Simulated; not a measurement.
Records of electronic-structure calculations.

```cif
data_h
_symmetry_space_group_name_H-M 'Cmcm'
_symmetry_Int_Tables_number 63
_cell_length_a 4.7386
_cell_length_b 7.7044
_cell_length_c 9.6387
_cell_angle_alpha 90.000
_cell_angle_beta 90.000
_cell_angle_gamma 90.000
_cell_volume 351.89
loop_
_atom_site_label
_atom_site_type_symbol
_atom_site_symmetry_multiplicity
_atom_site_Wyckoff_symbol
_atom_site_fract_x
_atom_site_fract_y
_atom_site_fract_z
_atom_site_occupancy
H1 H 8 f 0.50000 0.96200 0.97643 1
_calc_subject 'Lattice dynamics of H (Cmcm, 4 atoms in the cell)'
_calc_method 'DFT r2SCAN, scalar-relativistic, plane waves, PAW'
_calc_program 'unnamed code'
_calc_settings_of_one_run 'cutoff 500 eV, 8×8×4 k-mesh, 4×4×1 q-mesh, fixed occupations'
_calc_cost '2 runs, 2.9 min in all on 4 threads of Arm Neoverse V2, shared host (the runs of this entry)'
_calc_notes 'The program’s warnings: phonon interpolation lacks quadrupole term and vibrations at or below zero. The q mesh is too sparse to interpolate, so only the solved wavevectors are given. Molecules or layers are held here by dispersion, which a functional without a dispersion term lacks, so the volume and the soft modes are poorly fixed (LDA binds such crystals far too tightly, GGAs too loosely). The program warns that the interpolation holds no quadrupole term, so branches close to Γ can be off in this crystal. These are harmonic frequencies at zero temperature: anharmonic shifts, linewidths and thermal expansion are left out.'
_calc_space_group_within_0p01_a 'Cmcm'
_calc_volume_per_atom '44.0 Å³'
_calc_gap_on_the_k_mesh '11.2 eV'
_calc_highest_optical_mode_at_the_zone_centre_no_lo_to_term '4440 cm⁻¹'
_calc_top_of_the_zone_centre_spectrum_with_the_field '4440 cm⁻¹'
_calc_lowest_optical_zone_centre_mode '-15.1 cm⁻¹'
_calc_mean_high_frequency_dielectric_constant '1.12'
_calc_largest_born_charge_third_of_the_trace '0 e'
_calc_lowest_mode_on_the_q_mesh_acoustic_modes_at_gamma_apart '-61.4 cm⁻¹'
_calc_imaginary_modes_on_the_4x4x1_q_mesh 'yes'
```

[Logs are printed without paths, hosts, clocks, repeated set-up lines and the standing remarks that a program may print on its own settings, such as how far it seeks lower states.]

[Hosts, paths, dates, database ids (printed as entryN), source tags and the programs' standing remarks are cut or masked in the printed files.]
